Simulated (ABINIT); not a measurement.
**Converging GW for GaS (P6_3/mmc) in ABINIT**

What does each rung of G0W0 on GaS (P6_3/mmc) cost, and what does it buy?

Main program and level: ABINIT 10.8.3; PBE and many-body steps on it, plane waves.

### 1. Starting point

The structure is hexagonal, space group P6_3/mmc (No. 194). The conventional cell has a = 3.585 Å, b = 3.585 Å, c = 15.500 Å, α = 90.00°, β = 90.00°, γ = 120.00°. Nearest to Ga lie 3 S at 2.34 Å and 1 Ga at 2.48 Å. S has 3 Ga at 2.34 Å nearest. Farther neighbours and most contacts between anions are not listed.

Structure file:

```cif
data_structure
_symmetry_space_group_name_H-M 'P 1'
_symmetry_Int_Tables_number 1
_cell_length_a 3.5850
_cell_length_b 3.5850
_cell_length_c 15.5000
_cell_angle_alpha 90.000
_cell_angle_beta 90.000
_cell_angle_gamma 120.000
_cell_volume 172.52
loop_
_atom_site_label
_atom_site_type_symbol
_atom_site_fract_x
_atom_site_fract_y
_atom_site_fract_z
_atom_site_occupancy
Ga1 Ga 0.33333 0.66667 0.17000 1
Ga2 Ga 0.66667 0.33333 0.67000 1
Ga3 Ga 0.33333 0.66667 0.33000 1
Ga4 Ga 0.66667 0.33333 0.83000 1
S5 S 0.33333 0.66667 0.60000 1
S6 S 0.66667 0.33333 0.10000 1
S7 S 0.33333 0.66667 0.90000 1
S8 S 0.66667 0.33333 0.40000 1
```

The cell and positions come from the Crystallography Open Database and are kept as given unless a step says otherwise.

### 2. Empty states on the mesh, 3×3×1 mesh, 498 bands

This step: ABINIT 10.8.3; DFT, PBE, plane waves, norm-conserving pseudopotentials.

The sums over transitions need many empty states on a uniform mesh; this step solves for them.

run.abi reads:

```
acell 3*1.0 Angstrom
rprim 
  3.585000000019 -0.000000000004 0.000000000000
  -1.792500000006 3.104701072586 0.000000000000
  0.000000000000 0.000000000000 15.500000000000
ntypat 2
znucl 31 16
natom 8
typat 1 1 1 1 2 2 2 2
xred 
  0.333333333333 0.666666666667 0.170000000000
  0.666666666667 0.333333333333 0.670000000000
  0.333333333333 0.666666666667 0.330000000000
  0.666666666667 0.333333333333 0.830000000000
  0.333333333333 0.666666666667 0.600000000000
  0.666666666667 0.333333333333 0.100000000000
  0.333333333333 0.666666666667 0.900000000000
  0.666666666667 0.333333333333 0.400000000000
pp_dirpath "pseudos"
pseudos "Ga.upf, S.upf"
ecut 45
ngkpt 3 3 1
nshiftk 1
shiftk 0 0 0
kptopt 1
chksymbreak 0
iscf -2
irdden 1
istwfk *1
nband 498
nbdbuf 44
tolwfr 1e-09
nstep 60
prtvol 0
indata_prefix "in"
outdata_prefix "out"
tmpdata_prefix "tmp"
```

On the command line:

```
$ OMP_NUM_THREADS=2 mpirun -n 3 abinit run.abi > log
```

Numbers of over 12 decimals in the logs are rounded to 6 here.

Log:

```text
.Version 10.8.3 of ABINIT. v10.8.2 released Aug 2026.

 Symmetries : space group P6_3/m m c (#194); Bravais hP (primitive hexag.)
[... echo of the input left out ...]
== DATASET  1 ==================================================================
-   mpi_nproc: 3, omp_nthreads: 2 (-1 if OMP is not activated)

--- !DatasetInfo
iteration_state: {dtset: 1, }
dimensions: {natom: 8, nkpt: 3, mband: 498, nsppol: 1, nspinor: 1, nspden: 1, mpw: 16842, }
cutoff_energies: {ecut:  45.0, pawecutdg:  -1.0, }
[...]
3.82167    3.82167    3.83188    3.84003    3.84913    3.85009    3.87095    3.87100
   3.87476    3.87836    3.87840    3.87874    3.87883    3.88582    3.89686    3.90562
   3.90774    3.94141
 prteigrs : prtvol=0 or 1, do not print more k-points.

== END DATASET(S) ==============================================================
================================================================================

 -outvars: echo values of variables after computation  --------
            nband         498
             nkpt           3
          spgroup         194
 [... the other variables as echoed above ...]

 Calculation completed.
```

The job ended after 6.1 min (3 MPI ranks of Arm Neoverse V2, shared host; peak memory 0.95 GiB).

Numbers from this step:

```yaml
gap: 1.643 eV
k_of_the_valence_top: 0, 0, 0
k_of_the_conduction_bottom: 0, 0, 0
least_direct_gap: 1.643 eV
k_points_computed: 3
lowest_point_of_the_top_converged_band_above_the_valence_top: 91.8931 eV
```

On this mesh the gap is 1.643 eV.

The density comes from a self-consistent run that is not shown.

### 3. Screening, 3×3×1 mesh, 133 bands, screening to 50.9 eV

The RPA dielectric matrix is built and inverted for each q.

This step: RPA screening on PBE, plane waves, norm-conserving pseudopotentials.

Changes to run.abi since step 2:

```diff
@@ -26,10 +26,11 @@
 chksymbreak 0
-iscf -2
-irdden 1
 istwfk *1
-nband 498
-nbdbuf 44
-tolwfr 1e-09
-nstep 60
-prtvol 0
+occopt 1
+irdwfk 1
+optdriver 3
+nband 133
+ecuteps 1.87
+inclvkb 2
+awtr 1
+symchi 1
 indata_prefix "in"
```

On the command line:

```
$ OMP_NUM_THREADS=1 mpirun -n 8 abinit run.abi > log
```

Log:

```text
.Version 10.8.3 of ABINIT. v10.8.2 released Aug 2026.

 Symmetries : space group P6_3/m m c (#194); Bravais hP (primitive hexag.)
[... echo of the input left out ...]
== DATASET  1 ==================================================================
-   mpi_nproc: 8, omp_nthreads: 1 (-1 if OMP is not activated)

--- !DatasetInfo
iteration_state: {dtset: 1, }
dimensions: {natom: 8, nkpt: 3, mband: 133, nsppol: 1, nspinor: 1, nspden: 1, mpw: 16842, }
cutoff_energies: {ecut:  45.0, pawecutdg:  -1.0, }
electrons: {nelect:   1.08000000E+02, charge:   0.00000000E+00, occopt:   1.00000000E+00, tsmear:   1.00000000E-02, }

 SCREENING: Calculation of the susceptibility and dielectric matrices

 Based on a program developped by R.W. Godby, V. Olevano, G. Onida, and L. Reining.
 Incorporated in ABINIT by V. Olevano, G.-M. Rignanese, and M. Torrent.
.Using double precision arithmetic ; gwpc =  8

[... cell and pseudopotentials left out ...]
--------------------------------------------------------------------------------

 ==== K-mesh for the wavefunctions ====
 Number of points in the irreducible wedge :     3
[... list of points left out ...]
 Together with 24 symmetry operations and time-reversal symmetry
 yields     9 points in the full Brillouin Zone.

 ==== Q-mesh for the screening function ====
 Number of points in the irreducible wedge :     3
[... list of points left out ...]
 Together with 24 symmetry operations and time-reversal symmetry
 yields     9 points in the full Brillouin Zone.

 setmesh: FFT mesh size selected  =    24x   24x  108
          total number of points  =        62208

 vcoul_init : cutoff-mode = AUXILIARY_FUNCTION
 q-points for optical limit:   1
     1)      0.000010    0.000020    0.000030

- screening: taking advantage of time-reversal symmetry
- Maximum band index for partially occupied states nbvw = 54
- Remaining bands to be divided among processors   nbcw = 79
- Number of bands treated by each node ~9

 Number of electrons calculated from density =  108.0000; Expected =  108.0000
 average of density, n =  0.092766
 r_s =    1.3704
 omega_plasma =   29.3798 [eV]

 calculating chi0 at frequencies [eV] :
  1    0.000000E+00    0.000000E+00
  2    0.000000E+00    2.937980E+01

--------------------------------------------------------------------------------
  q-point number  1        q = ( 0.000000, 0.000000, 0.000000) [r.l.u.]
--------------------------------------------------------------------------------
[... chi0 elements left out ...]
 For q-point:  0.000010 0.000020 0.000030
  dielectric constant =   9.8702
  dielectric constant without local fields =  11.0276

  Average fulfillment of the sum rule on Im[epsilon] for q-point    1 :     30.83  [%]
[... wings left out ...]
  q-point number  2        q = ( 0.333333, 0.000000, 0.000000) [r.l.u.]
--------------------------------------------------------------------------------
[... chi0 elements left out ...]
  Average fulfillment of the sum rule on Im[epsilon] for q-point    2 :     28.75  [%]

 [... 1 further q-points ...]
```

Wall time 41 s (8 MPI ranks); peak memory 3.8 GiB; 5.4 min of CPU time.

This step gave:

| Property | Result |
| --- | --- |
| ε∞ with local fields, on this mesh, along the program's q direction | 9.870 |
| the same without local fields | 11.03 |
| plasma frequency | 29.38 eV |
| plane waves in the screening matrix | 139 |

Local fields lower ε∞ by 10 %. On a Γ-centred mesh this coarse the value itself is usually too large, while a short band sum pulls it down.

### 4. 133 bands, 50.9 eV

The self-energy is evaluated for the states that the input lists, and the levels follow from it, in one-shot runs by the linearised quasiparticle equation.

This step: G0W0 on PBE, plane waves, norm-conserving pseudopotentials.

Changes to run.abi since step 3:

```diff
@@ -29,8 +29,15 @@
 irdwfk 1
-optdriver 3
+optdriver 4
 nband 133
+gwcalctyp 0
+ecutsigx 45
+symsigma 1
+nkptgw 1
+kptgw 
+  0.0000000000 0.0000000000 0.0000000000
+bdgw 
+  52 56
 ecuteps 1.87
-inclvkb 2
-awtr 1
-symchi 1
+irdscr 1
+ppmodel 1
 indata_prefix "in"
```

Log:

```text
.Version 10.8.3 of ABINIT. v10.8.2 released Aug 2026.

 Symmetries : space group P6_3/m m c (#194); Bravais hP (primitive hexag.)
[... echo of the input left out ...]
== DATASET  1 ==================================================================
-   mpi_nproc: 8, omp_nthreads: 1 (-1 if OMP is not activated)

--- !DatasetInfo
iteration_state: {dtset: 1, }
dimensions: {natom: 8, nkpt: 3, mband: 133, nsppol: 1, nspinor: 1, nspden: 1, mpw: 16842, }
cutoff_energies: {ecut:  45.0, pawecutdg:  -1.0, }
electrons: {nelect:   1.08000000E+02, charge:   0.00000000E+00, occopt:   1.00000000E+00, tsmear:   1.00000000E-02, }

 SIGMA: Calculation of the GW corrections

 Based on a program developped by R.W. Godby, V. Olevano, G. Onida, and L. Reining.
 Incorporated in ABINIT by V. Olevano, G.-M. Rignanese, and M. Torrent.
.Using double precision arithmetic ; gwpc =  8

[... cell and pseudopotentials left out ...]
--------------------------------------------------------------------------------

 ==== K-mesh for the wavefunctions ====
 Number of points in the irreducible wedge :     3
[... list of points left out ...]
 Together with 24 symmetry operations and time-reversal symmetry
 yields     9 points in the full Brillouin Zone.

 ==== Q-mesh for screening function ====
 Number of points in the irreducible wedge :     3
[... list of points left out ...]
 Together with 24 symmetry operations and time-reversal symmetry
 yields     9 points in the full Brillouin Zone.

 vcoul_init : cutoff-mode = AUXILIARY_FUNCTION
 q-points for optical limit:   1
     1)      0.000010    0.000020    0.000030
 setmesh: FFT mesh size selected  =    36x   36x  180
          total number of points  =       233280

 Number of electrons calculated from density =  108.0000; Expected =  108.0000
 average of density, n =  0.092766
 r_s =    1.3704
 omega_plasma =   29.3798 [eV]

 === KS Band Gaps ===
  >>>> For spin  1
   Minimum direct gap =   1.6429 [eV], located at k-point      :   0.0000  0.0000  0.0000
   Fundamental gap    =   1.6429 [eV], Top of valence bands at :   0.0000  0.0000  0.0000
                                       Bottom of conduction at :   0.0000  0.0000  0.0000
 SIGMA fundamental parameters:
 PLASMON POLE MODEL  1
 number of plane-waves for SigmaX                16751
 number of plane-waves for SigmaC and W            139
 number of plane-waves for wavefunctions         16751
 number of bands                                   133
 number of independent spin polarizations            1
 number of spinorial components                      1
 number of k-points in IBZ                           3
 number of q-points in IBZ                           3
 number of symmetry operations                      24
 number of k-points in BZ                            9
 number of q-points in BZ                            9
 number of frequencies for dSigma/dE                 9
 frequency step for dSigma/dE [eV]                0.25
 number of omega for Sigma on real axis              0
 max omega for Sigma on real axis  [eV]           0.00
 zcut for avoiding poles [eV]                     0.10

 EPSILON^-1 parameters (SCR file):
 dimension of the eps^-1 matrix on file            139
 dimension of the eps^-1 matrix used               139
 number of plane-waves for wavefunctions         16751
 number of bands                                   133
 number of q-points in IBZ                           3
 number of frequencies                               2
 number of real frequencies                          1
 number of imag frequencies                          1

 matrix elements of self-energy operator (all in [eV])

 Perturbative Calculation

--- !SelfEnergy_ee
iteration_state: {dtset: 1, }
kpoint     : [   0.000,    0.000,    0.000, ]
spin       : 1
KS_gap     :    1.643
QP_gap     :    2.709
Delta_QP_KS:    1.066
data: !SigmaeeData |
     Band     E0 <VxcDFT>   SigX SigC(E0)      Z dSigC/dE  Sig(E)    E-E0       E
       52   3.104 -14.314 -17.624   3.010   0.783  -0.278 -14.549  -0.235   2.869
       53   3.104 -14.314 -17.624   3.010   0.783  -0.278 -14.549  -0.235   2.869
       54   4.529 -13.445 -15.735   2.120   0.791  -0.264 -13.579  -0.134   4.395
       55   6.172 -12.608  -8.033  -3.416   0.805  -0.243 -11.676   0.932   7.104
       56   6.873 -12.992  -8.246  -3.463   0.799  -0.251 -11.967   1.025   7.898

== END DATASET(S) ==============================================================
================================================================================

 -outvars: echo values of variables after computation  --------
           etotal      0.0000000000E+00
            nband         133
             nkpt           3
          spgroup         194
 [... the other variables as echoed above ...]

 Calculation completed.
```

Wall time 6.5 s (8 MPI ranks); peak memory 2.2 GiB; 51 s of CPU time.

Numbers from this step:

| Item | Value |
| --- | --- |
| G0W0 gap on the points computed | 2.709 eV |
| starting gap on the mesh | 1.643 eV |
| k of the valence top | 0, 0, 0 |
| k of the conduction bottom | 0, 0, 0 |
| Z at the valence top | 0.791 |
| Z at the conduction bottom | 0.805 |
| least direct G0W0 gap on the computed points | 2.709 eV |

The gap on the mesh goes from 1.64 eV to 2.71 eV, a correction of +1.07 eV.

### 5. Screening, 3×3×1 mesh, 175 bands, screening to 67.5 eV

This step: RPA screening on PBE, plane waves, norm-conserving pseudopotentials.

Changes to run.abi since step 4:

```diff
@@ -29,15 +29,8 @@
 irdwfk 1
-optdriver 4
-nband 133
-gwcalctyp 0
-ecutsigx 45
-symsigma 1
-nkptgw 1
-kptgw 
-  0.0000000000 0.0000000000 0.0000000000
-bdgw 
-  52 56
-ecuteps 1.87
-irdscr 1
-ppmodel 1
+optdriver 3
+nband 175
+ecuteps 2.48
+inclvkb 2
+awtr 1
+symchi 1
 indata_prefix "in"
```

Log:

```text
.Version 10.8.3 of ABINIT. v10.8.2 released Aug 2026.

 Symmetries : space group P6_3/m m c (#194); Bravais hP (primitive hexag.)
[... echo of the input left out ...]
== DATASET  1 ==================================================================
-   mpi_nproc: 8, omp_nthreads: 1 (-1 if OMP is not activated)

--- !DatasetInfo
iteration_state: {dtset: 1, }
dimensions: {natom: 8, nkpt: 3, mband: 175, nsppol: 1, nspinor: 1, nspden: 1, mpw: 16842, }
cutoff_energies: {ecut:  45.0, pawecutdg:  -1.0, }
electrons: {nelect:   1.08000000E+02, charge:   0.00000000E+00, occopt:   1.00000000E+00, tsmear:   1.00000000E-02, }

 SCREENING: Calculation of the susceptibility and dielectric matrices

 Based on a program developped by R.W. Godby, V. Olevano, G. Onida, and L. Reining.
 Incorporated in ABINIT by V. Olevano, G.-M. Rignanese, and M. Torrent.
.Using double precision arithmetic ; gwpc =  8

[... cell and pseudopotentials left out ...]
--------------------------------------------------------------------------------

 ==== K-mesh for the wavefunctions ====
 Number of points in the irreducible wedge :     3
[... list of points left out ...]
 Together with 24 symmetry operations and time-reversal symmetry
 yields     9 points in the full Brillouin Zone.

 ==== Q-mesh for the screening function ====
 Number of points in the irreducible wedge :     3
[... list of points left out ...]
 Together with 24 symmetry operations and time-reversal symmetry
 yields     9 points in the full Brillouin Zone.

 setmesh: FFT mesh size selected  =    24x   24x  120
          total number of points  =        69120

 vcoul_init : cutoff-mode = AUXILIARY_FUNCTION
 q-points for optical limit:   1
     1)      0.000010    0.000020    0.000030

- screening: taking advantage of time-reversal symmetry
- Maximum band index for partially occupied states nbvw = 54
- Remaining bands to be divided among processors   nbcw = 121
- Number of bands treated by each node ~15

 Number of electrons calculated from density =  108.0000; Expected =  108.0000
 average of density, n =  0.092766
 r_s =    1.3704
 omega_plasma =   29.3798 [eV]

 calculating chi0 at frequencies [eV] :
  1    0.000000E+00    0.000000E+00
  2    0.000000E+00    2.937980E+01

--------------------------------------------------------------------------------
  q-point number  1        q = ( 0.000000, 0.000000, 0.000000) [r.l.u.]
--------------------------------------------------------------------------------
[... chi0 elements left out ...]
 For q-point:  0.000010 0.000020 0.000030
  dielectric constant =   9.7153
  dielectric constant without local fields =  11.0388

  Average fulfillment of the sum rule on Im[epsilon] for q-point    1 :     34.41  [%]
[... wings left out ...]
  q-point number  2        q = ( 0.333333, 0.000000, 0.000000) [r.l.u.]
--------------------------------------------------------------------------------
[... chi0 elements left out ...]
  Average fulfillment of the sum rule on Im[epsilon] for q-point    2 :     32.58  [%]

 [... 1 further q-points ...]
```

It took 62 s on 8 MPI ranks; peak memory 4.1 GiB.

This step gave:

- ε∞ with local fields, on this mesh, along the program's q direction: 9.715
- the same without local fields: 11.04
- plasma frequency: 29.38 eV
- plane waves in the screening matrix: 231

[end of part 1 of 2]

[Paths, hosts, dates, memory and timing lines, banners, echoed tables and standing remarks are left out of the program output.]

[Logs are printed without paths, hosts, clocks, repeated set-up lines and the standing remarks that a program may print on its own settings, such as how far it seeks lower states.]

[Runs of the session that timed out or met a known fault of the program may be left out.]

[Hosts, paths, dates, database ids (printed as entryN), source tags and the programs' standing remarks are cut or masked in the printed files.]

[G0W0 gaps are taken among the corrected bands and points alone; a level outside them can change the order at an edge.]

[Where the unnamed code stands beside ABINIT at settings called matched, ABINIT's density can come from a denser mesh and the files from another edition; pairs whose starting gaps differed by over 0.03 eV were left out, so agreement reads better than it is.]
